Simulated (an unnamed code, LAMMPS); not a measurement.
## Atom list for Amorphous Hg32S32 (64 atoms)

The starting structure: 64 atoms (32 Hg, 32 S) placed at random at 7.5 g/cm³, melted at 2500 K for 10 ps at fixed volume with the Stillinger-Weber II-VI potential (Zhou et al., Phys. Rev. B 88, 085309 (2013)). Quenched from 2500 K to 500 K at 20 K/ps and fixed volume, held 5 ps.

Calculated values (unnamed code, Kohn-Sham DFT, PBE, PAW (set soft_2, large core), plane waves; cutoff 420 eV, Γ point, gaussian smearing of 0.025 eV; density 7.50 g/cm³) for the frame at 126 fs of a trajectory (instantaneous temperature 774 K).

Cell vectors (Å):

```
11.813 0.000 0.000
0.000 11.813 0.000
0.000 0.000 11.813
```

Positions (Å):

```
1 Hg 10.379 0.822 3.767
2 Hg 11.496 0.796 7.646
3 Hg 4.803 1.364 9.921
4 Hg 8.546 5.149 3.755
5 Hg 10.703 4.115 6.153
6 Hg 0.767 9.723 9.045
7 Hg 11.319 4.187 0.877
8 Hg 6.653 6.372 0.500
9 Hg 5.776 8.736 9.818
10 Hg 2.799 6.672 11.796
11 Hg 1.121 6.630 3.697
12 Hg 5.201 4.787 8.854
13 Hg 10.883 9.104 4.805
14 Hg 1.785 0.164 4.500
15 Hg 7.391 8.945 3.141
16 Hg 10.371 8.299 0.741
17 Hg 0.625 0.003 1.248
18 Hg 8.512 3.269 9.993
19 Hg 1.537 2.901 9.972
20 Hg 2.598 5.069 6.395
21 Hg 11.661 6.590 10.084
22 Hg 2.583 7.929 5.119
23 Hg 5.943 7.082 5.699
24 Hg 3.969 10.792 7.233
25 Hg 8.947 6.919 7.598
26 Hg 3.652 2.210 0.727
27 Hg 4.334 5.070 3.199
28 Hg 5.108 2.249 5.322
29 Hg 8.700 10.775 10.326
30 Hg 7.798 1.407 1.447
31 Hg 5.540 11.727 2.633
32 Hg 8.134 11.027 6.973
33 S 5.746 11.078 8.789
34 S 4.547 7.219 1.544
35 S 0.040 1.909 5.413
36 S 0.059 2.094 0.098
37 S 5.110 10.280 0.245
38 S 3.272 4.456 11.454
39 S 9.519 2.969 2.739
40 S 7.476 10.703 1.485
41 S 8.540 4.685 7.713
42 S 7.926 8.490 5.726
43 S 2.723 11.783 0.072
44 S 4.696 2.583 7.669
45 S 6.395 4.514 4.664
46 S 9.508 5.264 11.031
47 S 6.466 6.541 9.944
48 S 2.522 8.423 10.352
49 S 0.902 4.742 8.225
50 S 0.436 6.496 1.277
51 S 11.204 10.412 2.848
52 S 10.310 10.067 7.093
53 S 4.908 8.813 3.047
54 S 6.431 2.595 11.431
55 S 1.976 10.232 6.152
56 S 8.835 1.061 9.013
57 S 1.385 0.391 9.330
58 S 10.395 8.989 10.179
59 S 6.901 0.220 5.136
60 S 8.529 6.886 1.851
61 S 2.226 4.027 4.135
62 S 3.706 1.307 3.400
63 S 3.997 7.315 7.255
64 S 10.444 6.500 5.086
```

Q: Give the force on every atom.

Columns: atom, fx, fy, fz (forces in eV/Å).

```
1 -0.672 -0.017 -0.346
2 -0.322 -0.083 0.025
3 0.306 -0.357 0.007
4 0.643 0.151 0.137
5 0.043 0.135 0.577
6 0.342 0.057 0.086
7 -0.491 1.281 0.611
8 0.206 -0.237 0.058
9 -1.040 1.710 0.150
10 -1.393 0.149 -0.091
11 -1.861 -1.550 -1.835
12 -0.304 -0.651 -0.627
13 -0.411 -0.854 1.122
14 0.276 0.231 -0.278
15 0.893 -1.140 1.013
16 0.159 -0.191 0.340
17 0.023 -0.218 0.353
18 0.496 0.346 -0.014
19 -0.139 0.565 -0.513
20 0.036 -0.141 0.193
21 0.159 -0.822 -0.731
22 1.789 1.518 1.454
23 -0.385 -0.227 0.224
24 0.412 -0.047 0.398
25 0.289 1.568 -0.544
26 -0.102 0.267 0.390
27 -0.042 0.088 -0.006
28 0.875 -0.436 -0.341
29 0.046 0.582 0.011
30 0.605 1.121 -0.080
31 -0.613 -0.257 0.495
32 -0.908 0.619 -0.333
33 0.130 -0.810 -0.678
34 0.573 0.682 2.502
35 -0.139 0.479 0.631
36 -0.156 -0.607 -0.574
37 -0.293 0.767 -0.229
38 0.663 -2.072 -0.448
39 -0.503 -0.675 -0.641
40 0.495 0.411 -1.387
41 -0.064 -1.780 -0.581
42 -0.303 0.123 -0.032
43 1.858 -0.831 -0.300
44 -0.488 1.292 1.235
45 -0.999 0.416 0.080
46 0.646 0.011 0.194
47 0.509 -0.955 -0.881
48 -0.161 1.378 -1.367
49 -0.392 -0.079 0.470
50 -0.368 -0.127 0.363
51 -0.259 0.456 -0.954
52 1.337 -0.412 0.292
53 -0.994 -1.134 0.113
54 -0.241 0.142 0.761
55 -0.248 -0.055 0.297
56 0.312 -0.346 -0.285
57 0.070 -0.153 -0.405
58 -0.656 -0.290 0.396
59 -0.465 0.481 -0.577
60 0.200 0.680 0.858
61 0.389 0.571 0.147
62 0.281 0.387 -0.399
63 -0.016 -0.688 -0.263
64 0.368 -0.419 -0.244
```

The quench rate of 20 K/ps is many orders above laboratory rates, so the cell is likely richer in defects and strain than a real sample. The network of bonds at the start is that of the classical potential that made the cell. Only the Γ point is sampled, in a cell whose shortest periodic width is 12 Å.

The r.m.s. force component is 0.700 eV/Å; the longest force, 3.04 eV/Å, acts on Hg11. The energy lies 47.6 meV/atom below that of the first step of this run.

Cost of the run (unnamed code, dynamics of 126 steps, PBE, HgS, 64 atoms, k-mesh 1×1×1, cutoff 420 eV): 18 min of wall time on 4 threads of Arm Neoverse V2, shared host.

[Logs are printed without paths, hosts, clocks, repeated set-up lines and the standing remarks that a program may print on its own settings, such as how far it seeks lower states.]

[Hosts, paths, dates, database ids (printed as entryN), source tags and the programs' standing remarks are cut or masked in the printed files.]
